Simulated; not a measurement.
## KCrO2: which magnetic order is lowest: cost of one run

PBE with U = 2.1 eV on Cr d; plane-wave spin-polarised DFT, collinear, default PAW files, self-consistent single point. The cell holds 16 atoms.

The shells start from the occupation matrices of the lowest run so far, in the hope that the orders share one orbital state.

The cell is doubled to 16 atoms to hold this order.

input.yaml reads:

```yaml
crystal:
  lattice:
    - [3.0601544397, 0.0, 0.0]
    - [-3.0601544396, 5.3003429686, 0.0]
    - [-1.5300772198, 2.6501714843, 11.86256845]
  atoms:
    - { symbol: K, position: [0.33333333, 0.208333335, 0.25] }
    - { symbol: K, position: [0.33333333, 0.708333335, 0.25] }
    - { symbol: K, position: [0.66666667, 0.791666665, 0.75] }
[... 7 atom lines left out ...]
    - { symbol: O, position: [0.66666667, 0.124068345, 0.08519664] }
    - { symbol: O, position: [0.66666667, 0.624068345, 0.08519664] }
    - { symbol: O, position: [0.66666667, 0.959264985, 0.41480336] }
    - { symbol: O, position: [0.66666667, 0.459264985, 0.41480336] }
    - { symbol: O, position: [0.33333333, 0.040735015, 0.58519664] }
    - { symbol: O, position: [0.33333333, 0.540735015, 0.58519664] }
magnetization:
  spin_polarized: true
kpoints:
  mp_grid: { grid: [8, 8, 8] }
hamiltonian:
  xc: pbe
  hubbard:
    occupation_matrices:
      a2_more:
        matrix:
          - [0.9874, 0.0, 0.0, 0.0, 0.0]
          - [0.0, 0.6026, 0.0, 0.0, -0.316]
          - [0.0, 0.0, 0.6026, -0.316, 0.0]
          - [0.0, 0.0, -0.316, 0.7276, 0.0]
          - [0.0, -0.316, 0.0, 0.0, 0.7276]
      a2_less:
        matrix:
          - [0.0833, 0.0, 0.0, 0.0, 0.0]
          - [0.0, 0.1718, 0.0, 0.0, 0.0734]
          - [0.0, 0.0, 0.1718, 0.0734, 0.0]
          - [0.0, 0.0, 0.0734, 0.1506, 0.0]
          - [0.0, 0.0734, 0.0, 0.0, 0.1506]
      a3_more:
        matrix:
          - [0.9874, 0.0, 0.0, 0.0, 0.0]
          - [0.0, 0.6026, 0.0, 0.0, 0.316]
          - [0.0, 0.0, 0.6026, 0.316, 0.0]
          - [0.0, 0.0, 0.316, 0.7276, 0.0]
          - [0.0, 0.316, 0.0, 0.0, 0.7276]
      a3_less:
        matrix:
          - [0.0833, 0.0, 0.0, 0.0, 0.0]
          - [0.0, 0.1718, 0.0, 0.0, -0.0734]
          - [0.0, 0.0, 0.1718, -0.0734, 0.0]
          - [0.0, 0.0, -0.0734, 0.1506, 0.0]
          - [0.0, -0.0734, 0.0, 0.0, 0.1506]
    sites:
      - { site: 4, l: d, u_eff: 2.1, starting_ns: [{ spin: up, occupation_matrix: a2_more }, { spin: down, occupation_matrix: a2_less }] }
      - { site: 5, l: d, u_eff: 2.1, starting_ns: [{ spin: up, occupation_matrix: a2_less }, { spin: down, occupation_matrix: a2_more }] }
      - { site: 6, l: d, u_eff: 2.1, starting_ns: [{ spin: up, occupation_matrix: a3_more }, { spin: down, occupation_matrix: a3_less }] }
      - { site: 7, l: d, u_eff: 2.1, starting_ns: [{ spin: up, occupation_matrix: a3_less }, { spin: down, occupation_matrix: a3_more }] }
    projectors: ortho-atomic
scf:
  occupations: { method: fermi_dirac, width: 0.1 }
  lower_state_search: "off"
checkpoint:
  write: ground.run
  compress: false
  write_wavefunctions: false
  write_every: 100000
```

Command:

```
> dft run input.yaml --threads 4 --pin off --max-ram 8192MiB --backend cpu --events-out ev --progress --plain --runs-dir out
```

The cutoff in use is 420 eV. For reference, a run of the same kind (16 atoms, 26 k-points, 92 bands, 3,757 plane waves and two spins; 15 SCF cycles) took 27 s and 1.3 GiB on the same hardware.

What time and memory should one allow on 4 threads of Arm Neoverse V1, shared host?

A cutoff of 420 eV is a sphere of radius 10.5 Å⁻¹, so a cell of 192 Å³ holds about V·G³/6π² = 3,760 plane waves. Symmetry cuts the 8×8×8 mesh from 512 to 95 points. The run has 95 k-points, 92 bands, 3,727 plane waves and two spins. Taking the work of a cycle as k-points × spins × bands × plane waves, that is 3.6 times the reference, or 96 s at the reference's 15 cycles. The run needed 14 SCF cycles, which makes it about 90 s. One copy of the wavefunctions takes 0.97 GiB at 16 bytes a coefficient, against 0.27 GiB in the reference; grids, projectors and work arrays come on top. Measured: about 2.8 min, with a peak of 2.8 GiB. The run took longer than this simple count says.

[Logs and program files are shortened in this print: banners, set-up blocks, solver, clock and traceback lines can be left out without a mark of their own.]

[Logs are printed without paths, hosts, clocks, repeated set-up lines and the standing remarks that a program may print on its own settings, such as how far it seeks lower states.]

[Hosts, paths, dates, database ids (printed as entryN), source tags and the programs' standing remarks are cut or masked in the printed files.]

[Where a cell is said to come from a database of computed structures, the database is the Materials Project.]
